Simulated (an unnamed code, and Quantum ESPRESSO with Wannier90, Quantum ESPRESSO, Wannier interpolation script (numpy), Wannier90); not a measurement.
# TiRh: Hall conductivities by two programs

The same cell of TiRh goes through two programs. Which numbers are robust?

Calculated with the unnamed code, and Quantum ESPRESSO with Wannier90; PBE, plane waves, spinors with spin–orbit coupling; Wannier interpolation.

This is a report of a sequence of runs, with most program output left out.

## Step 1: The starting structure

It takes space group Pm-3m (No. 221, cubic). The conventional cell has a = 3.115 Å, b = 3.115 Å, c = 3.115 Å, α = 90.00°, β = 90.00°, γ = 90.00°. Nearest to Ti lie 8 Rh at 2.70 Å. Rh has 8 Ti at 2.70 Å nearest. Farther neighbours are not listed.

The cell is taken from the Materials Project. The cell comes from a database of computed structures and need not be a phase that has been made.

## Step 2: Self-consistent run, the unnamed code

A spin Hall current needs spin–orbit coupling here, so the states are spinors from the start. The run fixes the density and the energy scale for the windows of the Wannier step. A path through the zone is solved too, as a test for the model.

Contents of input.yaml:

```yaml
crystal:
  lattice:
    - [3.115202, 0.0, 0.0]
    - [0.0, 3.115202, 0.0]
    - [0.0, 0.0, 3.115202]
  atoms:
    - { symbol: Ti, position: [0.5, 0.5, 0.5] }
    - { symbol: Rh, position: [0.0, 0.0, 0.0] }
kpoints:
  mp_grid: { grid: [7, 7, 7] }
  band_path:
    path:
      - [0.0, 0.0, 0.0]
      - [0.0, 0.5, 0.0]
      - [0.5, 0.5, 0.0]
      - [0.0, 0.0, 0.0]
      - [0.5, 0.5, 0.5]
      - [0.0, 0.5, 0.0]
    npoints: 15
scf:
  occupations: { method: fermi_dirac, width: 0.05 }
  n_extra_bands: 25
  max_iter: 120
hamiltonian:
  xc: pbe
magnetization:
  noncollinear: true
  spin_orbit: true
output:
  write_bands: true
  eigenvalues: true
checkpoint:
  write: ck
```

The run is started by

```sh
$ dft run input.yaml --threads 2 --pin off --max-ram 6144MiB --backend cpu --events-out ev --progress --plain --runs-dir out
```

Run time: 9.8 s. Hardware: 2 threads of Arm Neoverse V2, shared host; peak memory 0.46 GiB; 19 s of CPU time.

Read from the output:

```
Fermi energy : 18.39 eV
```

The run, held to time reversal, converged; its Fermi energy lies at 18.39 eV on this program's zero.

## Step 3: The Wannier set

The dense sums are done on a tight-binding model made from this coarse mesh. The frozen window covers the Fermi energy, where the model has to be best; the outer window reaches high to give the trial orbitals states to project on.

Trial orbitals: Ti 4s, Ti 4p, Ti 3d, Rh 5s, Rh 5p and Rh 4d (36 spinor functions). The windows are counted from the Fermi energy of the run before: outer to 40.7 eV above it, frozen to 3.0 eV.

input.yaml, the sections that differ from step 2:

```yaml
kpoints:
  mp_grid: { grid: [7, 7, 7] }
checkpoint:
  read: ck
output:
  wannier:
    kmesh: [5, 5, 5]
    projections:
      - { species: Ti, l: s, shell: 4 }
      - { species: Ti, l: p, shell: 4 }
      - { species: Ti, l: d, shell: 3 }
      - { species: Rh, l: s, shell: 5 }
      - { species: Rh, l: p, shell: 5 }
      - { species: Rh, l: d, shell: 4 }
    seedname: w
    disentanglement: { window: [10.72, 59.08], frozen_window: [10.72, 21.39] }
# crystal, scf, hamiltonian, magnetization: as in step 2
```

Elapsed: 23 s, on 2 threads; peak memory 0.95 GiB; 42 s of CPU time.

The run warns that some states missed the solver's threshold; the test on the path below shows whether that reached the model.

The run wrote the overlaps, projections and energies for the next step.

## Step 4: Sums over the zone

The spin Berry curvature peaks sharply where spin–orbit coupling splits states near the Fermi energy, so the sum is repeated on finer meshes, and a temperature smooths the occupation step.

A script picks the subspace from the projections, lowers the spread by a short descent, and takes spin and orbital operators from the orthonormalised projections. Pairs of states closer than 0.02 eV are damped in the spin and orbital sums (the key broadening serves the optics alone). Meshes are rounded to multiples of the Wannier mesh, and the results are averaged over the point group, which imposes its zeros and equalities. The tops of the windows are set anew from the energies on the Wannier mesh. The key l_leaves_out drops the listed p shells from the orbital operator. 

Contents of berry.in:

```
seed = w
model = projections
fermi_energy = 18.38940
temperature = 300
threads = 2
electrons = 13
meshes = 25 25 25  55 55 55  80 80 80
reduce_mesh = true
outer_window = 10.72 58.28
frozen_window = 10.72 21.39
subspace_iterations = 15
spread_steps = 150
start = atomic
l_leaves_out = 2 5  # p shells of the metals
broadening = 0.1
bands_file = bands.tsv
path = 0 0 0  0 0.5 0  0.5 0.5 0  0 0 0  0.5 0.5 0.5  0 0.5 0
check_window = 1.5
```

The run is started by

```sh
$ python berry.py berry.in
```

It took 71 s on 2 threads; peak memory 0.58 GiB.

The model follows the run's bands within 1.5 eV of the Fermi energy to 21 meV r.m.s. and 100 meV at worst, inside the 50 and 400 meV that were set as limits.

On the meshes from coarse to fine the spin Hall component z:xy at 300 K reads 402, 395 and 396 (hbar/e) S/cm. The last step changes it by under 1 %, so at the Fermi energy the sum has settled for this model.

T = 300 K, mesh [80, 80, 80]. Spin Hall conductivity, z:xy = x:yz = y:zx against shift of the Fermi energy, zero at the neutral filling:

shift of the Fermi energy (eV), spin Hall conductivity, z:xy = x:yz = y:zx ((hbar/e) S/cm) and a bar from the least value:
```
    -1.50         40 ######
    -1.40         39 ######
    -1.30         37 ######
    -1.20         38 ######
    -1.10         44 ######
    -1.00         56 #######
    -0.90         74 ########
    -0.80         60 #######
    -0.65         -1 ####
    -0.55        -14 ###
    -0.45         -3 ####
    -0.35         78 ########
    -0.25        447 ############################
    -0.15        478 ##############################
    -0.05        447 ############################
     0.00        396 #########################
     0.05        354 #######################
     0.15        313 #####################
     0.25        351 #######################
     0.35        292 ####################
     0.45        128 ###########
     0.55         76 ########
     0.65        237 #################
     0.80        320 #####################
     0.90        225 ################
     1.00        229 ################
     1.10         -8 ###
     1.20        -68 
     1.30        -45 #
     1.40        -67 
     1.50        -62
```

## Step 5: Self-consistent run, Quantum ESPRESSO

The second program starts from the same cell.

Contents of scf.in:

```
&control
  calculation = 'scf', prefix = 'w', outdir = './tmp', pseudo_dir = './pseudo'
/
&system
  ibrav = 0, nat = 2, ntyp = 2
  ecutwfc = 75
  occupations = 'smearing', smearing = 'fd', degauss = 0.003675
  nbnd = 55
  noncolin = .true., lspinorb = .true.
/
&electrons
  conv_thr = 1e-09, mixing_beta = 0.4, mixing_mode = 'plain', electron_maxstep = 100
/
CELL_PARAMETERS angstrom
 3.11520200 0.00000000 0.00000000
 0.00000000 3.11520200 0.00000000
 0.00000000 0.00000000 3.11520200
ATOMIC_SPECIES
 Ti 1.0 Ti.upf
 Rh 1.0 Rh.upf
ATOMIC_POSITIONS crystal
 Ti 0.50000000 0.50000000 0.50000000
 Rh 0.00000000 0.00000000 0.00000000
K_POINTS automatic
 7 7 7 0 0 0
```

The run is started by

```sh
$ OMP_NUM_THREADS=1 mpirun -n 2 pw.x -nk 2 -in scf.in > scf.out
```

This step gave:

```yaml
fermi_energy: 18.54 eV
```

The run, held to time reversal, converged; its Fermi energy lies at 18.54 eV on this program's zero.

## Step 6: Non-self-consistent run

This interface needs every point of a uniform mesh, without symmetry, and many empty states for the outer window.

Contents of nscf.in:

```
&control
  calculation = 'nscf', prefix = 'w', outdir = './tmp', pseudo_dir = './pseudo', verbosity = 'low'
/
&system
  ibrav = 0, nat = 2, ntyp = 2
  ecutwfc = 75
  occupations = 'smearing', smearing = 'fd', degauss = 0.003675
  nbnd = 90
  noncolin = .true., lspinorb = .true.
  nosym = .true., noinv = .true.
/
&electrons
  conv_thr = 1e-09, mixing_beta = 0.4, mixing_mode = 'plain', electron_maxstep = 100, diago_full_acc = .true.
/
CELL_PARAMETERS angstrom
 3.11520200 0.00000000 0.00000000
 0.00000000 3.11520200 0.00000000
 0.00000000 0.00000000 3.11520200
ATOMIC_SPECIES
 Ti 1.0 Ti.upf
 Rh 1.0 Rh.upf
ATOMIC_POSITIONS crystal
 Ti 0.50000000 0.50000000 0.50000000
 Rh 0.00000000 0.00000000 0.00000000
K_POINTS crystal
125
 0.0000000000 0.0000000000 0.0000000000 0.00800000
 0.0000000000 0.0000000000 0.2000000000 0.00800000
 0.0000000000 0.0000000000 0.4000000000 0.00800000
 ... (the rest of the uniform mesh)
```

The run is started by

```sh
$ OMP_NUM_THREADS=1 mpirun -n 2 pw.x -nk 2 -in nscf.in > nscf.out
```

## Step 7: Overlaps, projections and spin matrices

Overlaps between neighbouring points give spreads and the position operator; the spin matrices serve the spin current.

Contents of pw2wan.in:

```
&inputpp
  outdir = './tmp', prefix = 'w', seedname = 'w'
  write_mmn = .true., write_amn = .true., write_spn = .true., spn_formatted = .true.
/
```

The run is started by

```sh
$ OMP_NUM_THREADS=1 mpirun -n 2 pw2wannier90.x -in pw2wan.in > pw2wannier90.out
```

## Step 8: Wannier90

The subspace is chosen for smoothness across the zone with the frozen states kept; with no localisation steps the functions are the projections of the trial orbitals on that subspace.

Contents of w.win:

```
num_wann = 36
num_bands = 74
exclude_bands = 1-16
dis_win_max = 61.88
dis_froz_max = 21.54
dis_num_iter = 100
dis_conv_tol = 1e-7
dis_mix_ratio = 0.8
num_iter = 0
conv_tol = 1e-6
conv_window = 4
num_print_cycles = 50
guiding_centres = true
spinors = true
spn_formatted = true
write_u_matrices = true
begin projections
f=0.500000,0.500000,0.500000:s;p;d
f=0.000000,0.000000,0.000000:s;p;d
end projections
begin unit_cell_cart
ang
 3.11520200 0.00000000 0.00000000
 0.00000000 3.11520200 0.00000000
 0.00000000 0.00000000 3.11520200
end unit_cell_cart
begin atoms_frac
Ti 0.50000000 0.50000000 0.50000000
Rh 0.00000000 0.00000000 0.00000000
end atoms_frac
mp_grid = 5 5 5
begin kpoints
 0.0000000000 0.0000000000 0.0000000000
 0.0000000000 0.0000000000 0.2000000000
 0.0000000000 0.0000000000 0.4000000000
 ... (the rest of the uniform mesh)
end kpoints
```

The run is started by

```sh
$ OMP_NUM_THREADS=1 mpirun -n 2 wannier90.x w > wannier90.out
```

Numbers from this step:

* gauge-invariant spread: 27.19 Å²
* diagonal spread: 5.26e-5 Å²
* off-diagonal spread: 19.72 Å²
* total spread: 46.91 Å²

Interpolated by postw90 (geninterp) along a path through the zone, the model misses the run's bands near the Fermi energy by 16 meV r.m.s. (52 meV at most).

## Step 9: Interpolation on dense meshes

The same sums are made on Wannier90's model.

A script takes Wannier90's subspace and gauge as they are, with no iterations of its own, and reads the exact spin matrices. Pairs of states closer than 0.02 eV are damped in the spin and orbital sums (the key broadening serves the optics alone). Meshes are rounded to multiples of the Wannier mesh, and the results are averaged over the point group, which imposes its zeros and equalities. 

Contents of berry.in:

```
seed = w
model = wannier90
reduce_mesh = true
fermi_energy = 18.54093
temperature = 300
threads = 2
electrons = 13
meshes = 25 25 25  55 55 55  80 80 80
outer_window = 10.81 61.88
frozen_window = 10.81 21.54
broadening = 0.1
```

The run is started by

```sh
$ python berry.py berry.in
```

Wall time 62 s (2 threads); peak memory 0.59 GiB; 2 min of CPU time.

The model follows the run's bands within 1.5 eV of the Fermi energy to 16 meV r.m.s. and 52 meV at worst, inside the 50 and 400 meV that were set as limits.

On the meshes from coarse to fine the spin Hall component z:xy at 300 K reads 388, 378 and 381 (hbar/e) S/cm. The last step changes it by under 1 %, so at the Fermi energy the sum has settled for this model.

## Step 10: The two chains compared

Potentials: PAW in the unnamed code, norm-conserving in Quantum ESPRESSO. Cutoffs 420 and 1020.4 eV, self-consistent meshes 7×7×7 and 7×7×7, smearing 0.05 and 0.05 eV.

```csv
quantity,unnamed code,Quantum ESPRESSO
spin Hall conductivity ((hbar/e) S/cm),396,381
"miss along the path near the Fermi energy, r.m.s. (eV)",0.02094,0.0155
```

The runs together, line z:xy. Spin Hall conductivity, z:xy against shift of the Fermi energy, zero at the neutral filling; values in (hbar/e) S/cm:

```
shift of the Fermi energy (eV)  unnamed  Quantum ESPRESSO
                         -1.50    40.5              40.1
                         -1.40    39.1              37.4
                         -1.35      38              35.8
                         -1.25      37              34.7
                         -1.20    38.1              35.8
                         -1.10    43.8              41.2
                         -1.00    56.1              54.3
                         -0.95    66.1              67.5
                         -0.85    79.6                96
                         -0.75    33.2              35.5
                         -0.70      13              13.5
                         -0.60    -9.7             -10.4
                         -0.55   -13.8             -14.5
                         -0.45      -3              -2.8
                         -0.35    78.1              83.3
                         -0.30     226               227
                         -0.20     478               428
                         -0.10     484               467
                         -0.05     447               434
                          0.00     396               381
                          0.05     354               336
                          0.10     327               307
                          0.20     319               304
                          0.30     352               349
                          0.35     292               295
                          0.45     128               134
                          0.55    75.9              71.8
                          0.60     140               134
                          0.70     271               278
                          0.75     285               284
                          0.85     244               251
                          0.95     285               284
                          1.00     229               230
                          1.10    -8.2             -14.1
                          1.20   -67.8             -63.2
                          1.25   -49.2             -42.5
                          1.35   -57.5             -57.6
                          1.40   -66.8               -78
                          1.50   -61.8               -67
```

## Step 11: Size in conductance quanta

The volume an atom is 15.12 Å³, and its cube root, d = 2.47 Å, serves as a length scale. One conductance quantum over that length gives (e²/h)/d = 3.874×10⁻⁵ S / 2.47×10⁻⁸ cm = 1568 S/cm. The computed 381 (ħ/e) × S/cm is 0.24 of that. For a sample with a resistivity of 50 μΩ cm (σ = 2×10⁴ S/cm, a value assumed for the example) the spin Hall angle, θ = (2e/ħ) σ_s/σ, would be 2 × 381/20000 = 3.8 %; authors who leave out the factor 2 quote half of that.

## Step 12: Results

| Item | Value |
| --- | --- |
| spin Hall conductivity, the unnamed code | 396 (hbar/e) S/cm |
| spin Hall conductivity, Quantum ESPRESSO | 381 (hbar/e) S/cm |

What this shows: The spin Hall conductivities, 396 and 381, differ by 3.8 % of the larger. Along the transition series the intrinsic spin Hall conductivity tends to be negative up to about seven s and d electrons an atom and positive beyond, following the sign of L·S. This crystal has 6.5, near the change of sign. Over the scan the two curves (z:xy) lie furthest apart at a shift of -0.20 eV (478 against 428), which is 10 % of the larger curve's peak. Both models are summed by one script on like meshes, so this tests the states and the Wannier functions, not the sum. The spin operators differ too: projected for the unnamed code, exact for Quantum ESPRESSO. postw90, at 0 K, on coarse meshes and at the typed Fermi energy, gives a spin Hall component z:xy of 246 on 15×15×15; sums at 0 K on such meshes scatter, so these are rough checks. Only the intrinsic part is computed; wherever there are carriers, scattering adds side-jump and skew parts of either sign. The cell comes from a database of computed structures and need not be a phase that has been made.

[Logs and program files are shortened in this print: banners, set-up blocks, solver, clock and traceback lines can be left out without a mark of their own.]

[Logs are printed without paths, hosts, clocks, repeated set-up lines and the standing remarks that a program may print on its own settings, such as how far it seeks lower states.]

[Hosts, paths, dates, database ids (printed as entryN), source tags and the programs' standing remarks are cut or masked in the printed files.]

[Where a cell is said to come from a database of computed structures, the database is the Materials Project.]

[Lattice constants of own cells that a recipe calls measured were typed without a cited source.]

[This study's Quantum ESPRESSO runs used version 7.5.]
